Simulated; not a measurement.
# Ba2Fe2Se2OF2: which magnetic order is lowest, part 2 of 2

Aim: find out whether Ba2Fe2Se2OF2 carries moments, and which collinear order costs least.

Plane-wave spin-polarised DFT; first run at PBE with U = 4.5 eV on Fe d; each input names its own settings.

So far, largest site moment (μB): step 2 (run 1 (ferro ++)) 3.37.

In doubt: couplings from runs with rigid moments are approximate, which bears on exchange couplings and what follows from them.

### 3. Order 2, typed as antiferro +−

Level of this step: PBE with U = 4.5 eV on Fe d; plane-wave spin-polarised DFT, collinear, PAW, self-consistent single point; PAW set soft_1.

Now an order with opposed moments, at the same cutoff and smearing.

The shells start from the occupation matrices of the lowest run so far, in the hope that the orders share one orbital state.

The input, input.yaml:

```yaml
crystal:
  lattice:
    - [-2.0973, 2.0973, 9.761]
    - [2.0973, -2.0973, 9.761]
    - [2.0973, 2.0973, -9.761]
  atoms:
    - { symbol: Ba, position: [0.669425, 0.669425, 0.0] }
    - { symbol: Ba, position: [0.330575, 0.330575, 0.0] }
    - { symbol: Fe, position: [0.0, 0.5, 0.5], spin: 4.0 }
    - { symbol: Fe, position: [0.5, 0.0, 0.5], spin: -4.0 }
    - { symbol: Se, position: [0.08982, 0.08982, 0.0] }
    - { symbol: Se, position: [0.91018, 0.91018, 0.0] }
    - { symbol: O, position: [0.5, 0.5, 0.0] }
    - { symbol: F, position: [0.25, 0.75, 0.5] }
    - { symbol: F, position: [0.75, 0.25, 0.5] }
magnetization:
  spin_polarized: true
kpoints:
  mp_grid: { grid: [8, 8, 8] }
hamiltonian:
  xc: pbe
  hubbard:
    occupation_matrices:
      a2_more:
        matrix:
          - [0.9927, 0.0, 0.0, -0.0016, 0.0]
          - [0.0, 0.996, 0.0, 0.0, 0.0]
          - [0.0, 0.0, 0.998, 0.0, 0.0]
          - [-0.0016, 0.0, 0.0, 0.9921, 0.0]
          - [0.0, 0.0, 0.0, 0.0, 0.998]
      a2_less:
        matrix:
          - [0.7915, 0.0, 0.0, -0.339, 0.0]
          - [0.0, 0.1049, 0.0, 0.0, 0.0]
          - [0.0, 0.0, 0.0461, 0.0, 0.0]
          - [-0.339, 0.0, 0.0, 0.3469, 0.0]
          - [0.0, 0.0, 0.0, 0.0, 0.0499]
      a3_more:
        matrix:
          - [0.9927, 0.0, 0.0, 0.0016, 0.0]
          - [0.0, 0.998, 0.0, 0.0, 0.0]
          - [0.0, 0.0, 0.996, 0.0, 0.0]
          - [0.0016, 0.0, 0.0, 0.9921, 0.0]
          - [0.0, 0.0, 0.0, 0.0, 0.998]
      a3_less:
        matrix:
          - [0.7915, 0.0, 0.0, 0.339, 0.0]
          - [0.0, 0.0461, 0.0, 0.0, 0.0]
          - [0.0, 0.0, 0.1049, 0.0, 0.0]
          - [0.339, 0.0, 0.0, 0.3469, 0.0]
          - [0.0, 0.0, 0.0, 0.0, 0.0499]
    sites:
      - { site: 2, l: d, u_eff: 4.5, starting_ns: [{ spin: up, occupation_matrix: a2_more }, { spin: down, occupation_matrix: a2_less }] }
      - { site: 3, l: d, u_eff: 4.5, starting_ns: [{ spin: up, occupation_matrix: a3_less }, { spin: down, occupation_matrix: a3_more }] }
    projectors: ortho-atomic
  pseudopotentials: { kind: paw, paw: { folder: soft_1 } }
scf:
  occupations: { method: fermi_dirac, width: 0.05 }
  lower_state_search: "off"
checkpoint:
  write: ground.run
  compress: false
  write_wavefunctions: false
  write_every: 100000
output:
  write_density: true
  write_potential: true
  elf: true
  volumetric_format: npy
```

The run is started by

```console
$ dft run input.yaml --threads 4 --pin off --max-ram 15360MiB --backend cpu --events-out ev --progress --plain --runs-dir out
```

Numbers of over 12 decimals in the logs are rounded to 6 here.

The program printed:

```text
[...]
Crystal: 9 atoms, lattice volume = 171.742 Å³
Basis set: ecut = 420 eV, 3309 PW (Γ), FFT grids on a1−a2, a2, a1+a3
Bands: 68, of which v1, the nominal top of the filled ones, is band 52 counted from 1 (51 counted from 0)
Symmetry: 8 space group operations
[...]
k-points: 95 of 512
[...]
Starting moments: Σ|m| = 8 μB on 2 of 9 sites
Starting magnetic order: altermagnet, d-wave, planar spin-momentum locking; spin-degenerate planes through Γ normal to [1 -1 0], [1 1 2] of the run's lattice
[...]
SCF iter   1: F=—  HF=-34068.052646 eV  |F-HF|=—  |Δ(HF+E_count)|=         —  Δρ=3.40e-1 (↑3.40e-1 ↓3.40e-1)  dr2=1.79e3  dr2_m=3.76e1  M=-0.000 μB ∫|m|=0.732 μB  β_m=0.30  ethr=3.10e-3  ⟨swp⟩=7.6  Hψ=58546  notcnv=0  defer=294
[...]
SCF iter  16: F=-33990.157332 eV  HF=-33990.157332 eV  |F-HF|=2.22e-9  |Δ(HF+E_count)|=   4.54e-8  Δρ=1.49e-6 (↑1.43e-6 ↓1.49e-6)  dr2=8.88e-9  dr2_m=7.45e-10  M=0.000 μB ∫|m|=7.572 μB  ethr=2.19e-11  ⟨swp⟩=1.0  Hψ=34605  notcnv=0
SCF 1 converged in 16 iterations: F = -33990.157332 eV  dr2 = 8.88e-9
[...]
SCF converged after 16 iterations
an eigenvalue changed by more than its tolerance at an iteration that met the thresholds in force, so the SCF went on 1 time: the last check found none over its tolerance
Magnetization: 0.0000 μB (52.0000 up, 52.0000 down)
Absolute magnetization: 7.5754 μB (∫|ρ↑−ρ↓|, with the PAW one-centre terms)
[...]
Per-site moments (μB) at R_I (Å): [(3.334750009127616e-8, 1.081423), (3.33475000278802e-8, 1.081423), (3.347995, 0.86513625), (-3.347995, 0.86513625), (8.349545164836439e-7, 1.127666), (8.349545162493944e-7, 1.127666), (1.018278511944978e-6, 0.86513625), (-2.086145670465293e-9, 1.081423), (-2.0861456423226387e-9, 1.081423)]
Free energy (F): -33990.157332 eV
[...]
Internal energy: -33990.157332 eV  (E = F + TS)
E sigma→0 (E₀):  -33990.157332 eV
Fermi energy:    10.448661 eV
[...]
--- Specified on-site occupations, and those of the state reported ---
  electrons in the specified blocks: 12.6322 specified, 12.6483 found
  site 3 (l=d) ↑: largest change of an orbital's occupation 0.0174; electrons 1.3393 specified, 1.3523 found; spectral distance 0.0098
  site 2 (l=d) ↓: largest change of an orbital's occupation 0.0174; electrons 1.3393 specified, 1.3523 found; spectral distance 0.0098
[...]
--- Band table (eV; the first three rows and the last of 190) ---
  k-point 0 ↑: bands = [... 48 lower, 8.3636, 8.3954, 8.6359, 9.0738, 11.7395, 11.9920, 12.1124, 12.2717, ... 12 higher]
  k-point 1 ↑: bands = [... 48 lower, 7.9461, 8.4266, 8.6684, 8.8222, 12.0181, 12.0464, 12.2044, 12.5635, ... 12 higher]
  k-point 2 ↑: bands = [... 48 lower, 7.8089, 8.2087, 8.6381, 8.7380, 12.1570, 12.3380, 12.3911, 12.8118, ... 12 higher]
  k-point 94 ↓: bands = [... 48 lower, 8.3439, 8.3485, 8.3805, 9.0892, 11.6441, 11.9921, 12.2722, 12.3246, ... 12 higher]
Occupation matrices written to <dir>
```

It took 83 s on 4 threads of Arm Neoverse V2, shared host; peak memory 2 GiB; 5.5 min of CPU time.

Site moment by atom:

```tsv
atom	site moment (μB)
Ba1	0.00
Ba2	0.00
Fe3	3.35
Fe4	-3.35
Se5	0.00
Se6	0.00
O7	0.00
F8	0.00
F9	0.00
```

The run ends antiferromagnetic, with moments up to 3.35 μB, 8.99 meV an atom below the first run in free energy.

Spin density in the ac plane of the conventional cell at fractional y = 0.000, with atoms of Ba and Fe and Se and O and F within 0.2 Å of it.

Ten even steps from '0' (-3.6 e/Å³) to '9' (3.6 e/Å³), each cell a mean:
```
55555577655555
55555555555555
55555555555555
55555555555555
55555555555555
55555555555555
55555555555555
55555555555555
55555555555555
55555555555555
55555445445555
55544300144555
55544322344555
55555555555555
55555555555555
55555555555555
55555555555555
55555555555555
55555555555555
55555555555555
55555555555555
55555555555555
55555555555555
55555689755555
```
Columns run along a (4.2 Å), rows up along c (19.5 Å), edges of the conventional cell, whose origin can differ from the input's. Atoms in or near the plane, at fractional coordinates: Ba at (0.00, 0.67), Ba at (0.00, 0.33), Fe at (0.50, 0.00), Fe at (0.50, 0.50), Se at (0.00, 0.09), Se at (0.00, 0.91), O at (0.00, 0.50), F at (0.50, 0.25), F at (0.50, 0.75).

Valence density in the ac plane of the conventional cell at fractional y = 0.000, with atoms of Ba and Fe and Se and O and F within 0.2 Å of it. It is the smooth field of the valence electrons, not physical close to the nuclei.

Values in e/Å³, 24 rows by 14 columns, each cell a mean:
```
 0  0  0  0  1  3  8 11  5  1  0  0  0  0
16  5  1  1  0  0  0  0  0  0  0  1  2 10
22  7  1  0  0  0  0  0  0  0  0  1  3 14
 0  0  0  0  0  0  0  0  0  0  0  0  0  0
 0  0  0  0  0  0  0  0  0  0  0  0  0  0
 0  0  0  0  0  2  6  8  4  1  0  0  0  0
 1  1  0  0  0  1  4  5  3  1  0  0  0  1
 1  1  1  1  0  0  0  0  0  0  0  1  1  1
 1  1  1  1  0  0  0  0  0  0  0  1  1  1
 0  0  0  0  0  0  0  0  0  0  0  0  0  0
 0  0  0  0  0  0  0  0  0  0  0  0  0  0
 5  3  1  0  1  4 13 17  8  2  0  1  2  4
 4  2  1  0  0  3  8 11  5  1  0  0  1  3
 0  0  0  0  0  0  0  0  0  0  0  0  0  0
 1  0  0  0  0  0  0  0  0  0  0  0  0  0
 1  1  1  1  0  0  0  0  0  0  0  1  1  1
 1  1  1  1  0  0  0  0  0  0  0  1  1  1
 0  0  0  0  0  2  6  8  4  1  0  0  0  0
 0  0  0  0  0  1  4  5  3  1  0  0  0  0
 0  0  0  0  0  0  0  0  0  0  0  0  0  0
 1  1  0  0  0  0  0  0  0  0  0  0  0  1
31  9  2  1  0  0  0  0  0  0  0  1  3 19
 7  3  1  0  0  0  0  0  0  0  0  1  1  5
 0  0  0  0  1  4 13 17  9  2  0  0  0  0
```
Columns run along a (4.2 Å), rows up along c (19.5 Å), edges of the conventional cell, whose origin can differ from the input's. Atoms in or near the plane, at fractional coordinates: Ba at (0.00, 0.67), Ba at (0.00, 0.33), Fe at (0.50, 0.00), Fe at (0.50, 0.50), Se at (0.00, 0.09), Se at (0.00, 0.91), O at (0.00, 0.50), F at (0.50, 0.25), F at (0.50, 0.75).

ELF in the ac plane of the conventional cell at fractional y = 0.000, with atoms of Ba and Fe and Se and O and F within 0.2 Å of it. It is the smooth field of the valence electrons, not physical close to the nuclei.

Ten even steps from '0' (0.02) to '9' (0.82), each cell a mean:
```
55432356422355
57886322247985
46997410268985
99863100014789
22101233310012
00026988985100
87424788862367
25984112126983
57984000016996
54210001000234
54210122210134
79831478621698
89731366521588
32100122110123
66420000001356
36994000027984
47973133225985
65325888973246
00026888874100
43210122110124
99974100026899
36898411268974
67874222236887
33322478532233
```
Columns run along a (4.2 Å), rows up along c (19.5 Å), edges of the conventional cell, whose origin can differ from the input's. Atoms in or near the plane, at fractional coordinates: Ba at (0.00, 0.67), Ba at (0.00, 0.33), Fe at (0.50, 0.00), Fe at (0.50, 0.50), Se at (0.00, 0.09), Se at (0.00, 0.91), O at (0.00, 0.50), F at (0.50, 0.25), F at (0.50, 0.75).

### 4. Order 3, typed as ferro ++

The density is converged from the given moments; the state reached depends on that start.

An open shell under U can end in several orbital states, so this order is run again from the occupation matrices of the lowest run so far.

The input, input.yaml:

```yaml
crystal:
  lattice:
    - [-2.0973, 2.0973, 9.761]
    - [2.0973, -2.0973, 9.761]
    - [2.0973, 2.0973, -9.761]
  atoms:
    - { symbol: Ba, position: [0.669425, 0.669425, 0.0] }
    - { symbol: Ba, position: [0.330575, 0.330575, 0.0] }
    - { symbol: Fe, position: [0.0, 0.5, 0.5], spin: 4.0 }
    - { symbol: Fe, position: [0.5, 0.0, 0.5], spin: 4.0 }
    - { symbol: Se, position: [0.08982, 0.08982, 0.0] }
    - { symbol: Se, position: [0.91018, 0.91018, 0.0] }
    - { symbol: O, position: [0.5, 0.5, 0.0] }
    - { symbol: F, position: [0.25, 0.75, 0.5] }
    - { symbol: F, position: [0.75, 0.25, 0.5] }
magnetization:
  spin_polarized: true
kpoints:
  mp_grid: { grid: [8, 8, 8] }
hamiltonian:
  xc: pbe
  hubbard:
    occupation_matrices:
      a2_more:
        matrix:
          - [0.9923, 0.0, 0.0, -0.0009, 0.0]
          - [0.0, 0.9956, 0.0, 0.0, 0.0]
          - [0.0, 0.0, 0.998, 0.0, 0.0]
          - [-0.0009, 0.0, 0.0, 0.9898, 0.0]
          - [0.0, 0.0, 0.0, 0.0, 0.9952]
      a2_less:
        matrix:
          - [0.8075, 0.0, 0.0, -0.3324, 0.0]
          - [0.0, 0.1136, 0.0, 0.0, 0.0]
          - [0.0, 0.0, 0.0459, 0.0, 0.0]
          - [-0.3324, 0.0, 0.0, 0.3349, 0.0]
          - [0.0, 0.0, 0.0, 0.0, 0.0504]
      a3_more:
        matrix:
          - [0.9923, 0.0, 0.0, 0.0009, 0.0]
          - [0.0, 0.998, 0.0, 0.0, 0.0]
          - [0.0, 0.0, 0.9956, 0.0, 0.0]
          - [0.0009, 0.0, 0.0, 0.9898, 0.0]
          - [0.0, 0.0, 0.0, 0.0, 0.9952]
      a3_less:
        matrix:
          - [0.8075, 0.0, 0.0, 0.3324, 0.0]
          - [0.0, 0.0459, 0.0, 0.0, 0.0]
          - [0.0, 0.0, 0.1136, 0.0, 0.0]
          - [0.3324, 0.0, 0.0, 0.3349, 0.0]
          - [0.0, 0.0, 0.0, 0.0, 0.0504]
    sites:
      - { site: 2, l: d, u_eff: 4.5, starting_ns: [{ spin: up, occupation_matrix: a2_more }, { spin: down, occupation_matrix: a2_less }] }
      - { site: 3, l: d, u_eff: 4.5, starting_ns: [{ spin: up, occupation_matrix: a3_more }, { spin: down, occupation_matrix: a3_less }] }
    projectors: ortho-atomic
  pseudopotentials: { kind: paw, paw: { folder: soft_1 } }
scf:
  occupations: { method: fermi_dirac, width: 0.05 }
  lower_state_search: "off"
checkpoint:
  write: ground.run
  compress: false
  write_wavefunctions: false
  write_every: 100000
```

The program printed:

```text
[...]
Crystal: 9 atoms, lattice volume = 171.742 Å³
Basis set: ecut = 420 eV, 3309 PW (Γ), FFT grids on a1+a3, a2+a3, a3
Bands: 68, of which v1, the nominal top of the filled ones, is band 52 counted from 1 (51 counted from 0)
Symmetry: 16 space group operations
[...]
k-points: 59 of 512
[...]
Starting moments: Σ|m| = 8 μB on 2 of 9 sites
[...]
Free energy (F): -33990.076386 eV
[...]
Internal energy: -33990.076386 eV  (E = F + TS)
E sigma→0 (E₀):  -33990.076386 eV
Entropy (-TS):   -0.000000 eV (-0.000 meV/atom)
Fermi energy:    10.107234 eV
[...]
--- Specified on-site occupations, and those of the state reported ---
  electrons in the specified blocks: 12.6464 specified, 12.6355 found
[...]
Occupation matrices written to <dir>
[key lines of the parts left out:]
SCF converged after 16 iterations
Magnetization: 8.0000 μB (56.0000 up, 48.0000 down)
```

It took 44 s on 4 threads; peak memory 1.4 GiB; 2.8 min of CPU time.

Site moment by atom:

```tsv
atom	site moment (μB)
Ba1	0.01
Ba2	0.01
Fe3	3.37
Fe4	3.37
Se5	0.10
Se6	0.10
O7	0.19
F8	0.00
F9	0.00
```

The run ends ferromagnetic, with moments up to 3.37 μB.

It ends on the same state as the earlier run of this order.

### 5. Energies of the orders

Lowest of the starts tried; no proof of the ground state. Ranking, by row:

```tsv
typed order	final state	order kept	energy over the lowest (meV an atom)	energy (meV a magnetic atom)	largest moment (μB)	net moment (μB a cell)	atoms
antiferro +-	antiferromagnetic	yes	0	0	3.348	0	9
ferro ++	ferromagnetic	yes	8.994	40.47	3.369	8	9
```

### 6. Summary of results

| Item | Value |
| --- | --- |
| lowest state found | antiferromagnetic (typed antiferro +−) |
| largest site moment in that state | 3.35 μB |
| net moment a cell in that state | 0 μB |
| next state | ferromagnetic, 40.5 meV a magnetic atom higher |

What this shows: Of the runs that finished, the antiferromagnetic state from the start «antiferro +−» lies lowest, with moments up to 3.35 μB, 40 meV a magnetic atom below the next, a ferromagnetic state. The moments on Fe change by no more than 1 % between the orders, so they keep their size. A coupling run on the lowest state with moments reads a negative rotation (-12 meV a cell at q = (0.25, -0.25, -0.25) of its cell, a point of a coarse mesh), so another order, collinear or not, may lie lower; for orders in the ranking the self-consistent energies outweigh this reading.

**Limits.** Only 2 distinct collinear end states were compared; further patterns, canted and longer-period orders are not in the ranking. The cell is a database entry; whether it is the phase that this substance takes at low temperature was not checked, so the results belong to this structure alone. The program's own search for lower states was off in the run that this rests on.

[Logs and program files are shortened in this print: banners, set-up blocks, solver, clock and traceback lines can be left out without a mark of their own.]

[Logs are printed without paths, hosts, clocks, repeated set-up lines and the standing remarks that a program may print on its own settings, such as how far it seeks lower states.]

[Hosts, paths, dates, database ids (printed as entryN), source tags and the programs' standing remarks are cut or masked in the printed files.]

[Where a cell is said to come from a database of computed structures, the database is the Materials Project.]
